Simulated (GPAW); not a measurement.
Consider HgSe (F-43m).

```
Hg Se
1.0
     0.00000    3.03900    3.03900
     3.03900    0.00000    3.03900
     3.03900    3.03900    0.00000
Hg Se
1 1
Cartesian
  0.0000 0.0000 0.0000
  4.5585 4.5585 4.5585
```

Absorber: atom 2, with 4 Hg at 2.63 Å (tetrahedral, site symmetry -43m). Method: GPAW, LDA, excited-electron core hole (neutral cell), 8-atom cell with 6.1 Å between holes, 3×3×3 k points, dipole transitions, Gaussian full width 2.33 eV up to 4 eV, rising linearly to 3.5 eV at 25 eV, without spin-orbit coupling.

**Question.** What does the Se K edge look like?

Main maxima up to 30 eV above the zero (height): 1.2 eV (1.41), 5.2 eV (1.58), 13.6 eV (1.22), 22.2 eV (1.11) and 29.0 eV (1.25). A K edge sees empty p states on the absorber. 

The Se K spectrum (energy from the lowest empty level; intensity scaled to a mean of 1 over the first 20 eV):

| E (eV) | intensity |
| --- | --- |
| -2.0 | 0.05 |
| -1.5 | 0.14 |
| -1.0 | 0.31 |
| -0.5 | 0.58 |
| 0.0 | 0.91 |
| 0.5 | 1.21 |
| 1.0 | 1.39 |
| 1.5 | 1.38 |
| 2.0 | 1.26 |
| 2.5 | 1.14 |
| 3.0 | 1.11 |
| 3.5 | 1.20 |
| 4.0 | 1.33 |
| 4.5 | 1.47 |
| 5.0 | 1.57 |
| 5.5 | 1.57 |
| 6.0 | 1.47 |
| 6.5 | 1.28 |
| 7.0 | 1.07 |
| 7.5 | 0.89 |
| 8.0 | 0.76 |
| 8.5 | 0.66 |
| 9.0 | 0.58 |
| 9.5 | 0.53 |
| 10.0 | 0.52 |
| 10.5 | 0.56 |
| 11.0 | 0.65 |
| 11.5 | 0.78 |
| 12.0 | 0.93 |
| 12.5 | 1.07 |
| 13.0 | 1.18 |
| 13.5 | 1.22 |
| 14.0 | 1.19 |
| 14.5 | 1.10 |
| 15.0 | 0.99 |
| 15.5 | 0.89 |
| 16.0 | 0.82 |
| 16.5 | 0.79 |
| 17.0 | 0.78 |
| 17.5 | 0.76 |
| 18.0 | 0.74 |
| 18.5 | 0.72 |
| 19.0 | 0.72 |
| 19.5 | 0.75 |
| 20.0 | 0.82 |
| 20.5 | 0.91 |
| 21.0 | 1.01 |
| 21.5 | 1.08 |
| 22.0 | 1.11 |
| 22.5 | 1.10 |
| 23.0 | 1.06 |
| 23.5 | 1.02 |
| 24.0 | 0.98 |
| 24.5 | 0.97 |
| 25.0 | 0.97 |
| 25.5 | 0.98 |
| 26.0 | 1.00 |
| 26.5 | 1.03 |
| 27.0 | 1.07 |
| 27.5 | 1.12 |
| 28.0 | 1.18 |
| 28.5 | 1.23 |
| 29.0 | 1.25 |
| 29.5 | 1.23 |
| 30.0 | 1.18 |
| 30.5 | 1.10 |
| 31.0 | 1.02 |
| 31.5 | 0.96 |
| 32.0 | 0.93 |

The script folds with a Gaussian, whereas the core hole's own line is a Lorentzian, so the onset is too steep and the first peak too high. The unit cell's mesh shows no gap over 0.35 eV. That is right for a metallic compound; for a small-gap or correlated insulator it would be the fault of the functional or of the assumed magnetic order, and the hole would be screened too well. The holes are only 6.1 Å apart, so the shape is probably not converged with cell size; no larger cell was run here. The mesh is coarse (0.34 Å⁻¹ between points), so small maxima may be mesh ripples. Lifetime broadening is put in by hand, and intensities beyond about 20 eV depend on it and on the partial waves. The structure is a published determination, not relaxed.

What the underlying runs cost (GPAW, LDA, HgSe, cutoff 430 eV), all on 2 MPI ranks of Arm Neoverse V2, shared host:

| run | atoms | k-mesh | spectrum's k-mesh | empty bands | core hole | wall time |
| --- | --- | --- | --- | --- | --- | --- |
| SCF | 2 | 7×7×7 | – | – | – | 6.2 s |
| core-level spectrum | 8 | 3×3×3 | 3×3×3 | 136 | XCH | 76 s |

[Banner, clock and machine lines of the logs are left out without a mark of their own.]

[Logs are printed without paths, hosts, clocks, repeated set-up lines and the standing remarks that a program may print on its own settings, such as how far it seeks lower states.]

[Hosts, paths, dates, database ids (printed as entryN), source tags and the programs' standing remarks are cut or masked in the printed files.]

[Lists of maxima count a maximum above −3 eV only where it reaches 4 % of the highest in the window and stands out from its surroundings by 2 % of it (1.5 % where it reaches 55 %); shoulders and weaker maxima are passed over, and of the rest the first, up to two pre-edge ones and the few strongest are named.]
